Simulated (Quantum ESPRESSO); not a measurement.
# Aluminum: vibrational entropy S against temperature, fitted and tested on a withheld row

System: Aluminum, 1 Al in the cell, space group Fm-3m. Cell as run: a = 2.813, b = 2.813, c = 2.813 Å, angles 60.0, 60.0, 60.0°, 1 atoms. From the study “Aluminum (Fm-3m): phonons by linear response”.

Method: DFT LDA, scalar-relativistic, plane waves, PseudoDojo norm-conserving pseudopotentials (Quantum ESPRESSO 7.5). Settings shared by all rows: cutoff 44 Ry, 16×16×16 k-mesh, Marzari-Vanderbilt occupations, smearing width 0.02 Ry, 4×4×4 q-mesh, acoustic sum rule “simple”, DOS mesh 20×20×20. These are harmonic frequencies at zero temperature: anharmonic shifts and linewidths and thermal expansion are left out.

Harmonic thermodynamic functions per atom, summed over the density of states scaled to three modes an atom; melting is ignored.

Computed values, one withheld:

```csv
temperature (K),vibrational entropy S (J/mol-atom/K)
0,0.00
50,1.02
100,6.14
200,17.68
300,26.45
400,?
500,38.45
600,42.87
700,46.64
800,49.91
900,52.82
1000,55.42
```

Q: Choose a law, fit it, and give the withheld vibrational entropy S (temperature = 400 K).

**Law.** At high temperature the harmonic entropy is S = 3R [ln(T/θ₀) + 1] + b/T², with kθ₀ the geometric mean of ħω, so S − 3R ln T is a straight line in 1/T² (3R = 24.943 J/(mol K), T in K). Only rows from 300 K up are used. In symbols, S − 3R ln T = c0 + c1 (10⁴/T²), with vibrational entropy S in J/mol-atom/K.

**Fit.** Least squares on 7 rows: the means are 0.0338953 for 10⁴/T² and -116.63 for S − 3R ln T; the sums about the means are Sxx = 0.00758787 and Sxy = 0.0795169. So c1 = Sxy/Sxx = 10.4795 and c0 = -116.63 − c1 × 0.0338953 = -116.985.

```csv
temperature (K),10⁴/T²,S − 3R ln T,computed,fit,computed − fit
300,0.11111,-115.8217,26.45,26.451,-0.001
500,0.04,-116.5635,38.45,38.448,0.002
600,0.027778,-116.6912,42.87,42.867,0.003
700,0.020408,-116.7662,46.64,46.635,0.005
800,0.015625,-116.8269,49.91,49.916,-0.006
900,0.012346,-116.8549,52.82,52.819,0.001
1000,0.01,-116.8829,55.42,55.423,-0.003
```

The intercept is 3R (1 − ln θ₀), so θ₀ = exp(1 − c0/3R) = 296 K, or 206 cm⁻¹.

**Prediction.** At temperature = 400 K, 10⁴/T² = 0.0625, the fit gives S − 3R ln T = -116.3300, so the law predicts 33.117 J/mol-atom/K. The computed value is 33.12 J/mol-atom/K, within one unit of its last digit of the prediction. The row lies between fitted rows, so this is an interpolation.

Wall times in the study that this comes from, which may hold more runs than are used here (LDA, Al, 1 atom, k-mesh 16×16×16, cutoff 44 Ry), on shared hosts:

| program | run | q-mesh | hardware | wall time |
| --- | --- | --- | --- | --- |
| Quantum ESPRESSO's pw.x | SCF | – | 4 MPI ranks of Intel Xeon at 2.70GHz | 5.5 s |
| Quantum ESPRESSO's ph.x | phonons by linear response | 4×4×4 | 4 MPI ranks of Intel Xeon at 2.70GHz | 6.2 min |
| Quantum ESPRESSO's matdyn.x | phonon density of states | 4×4×4 | 1 thread of Intel Xeon at 2.70GHz | 4.8 s |

Each time is that of one step. Some steps read the files of earlier runs, which need not all be listed here.

[Host names and launcher messages were left out of these logs when they were recorded.]

[Logs are printed without paths, hosts, clocks, repeated set-up lines and the standing remarks that a program may print on its own settings, such as how far it seeks lower states.]

[Hosts, paths, dates, database ids (printed as entryN), source tags and the programs' standing remarks are cut or masked in the printed files.]
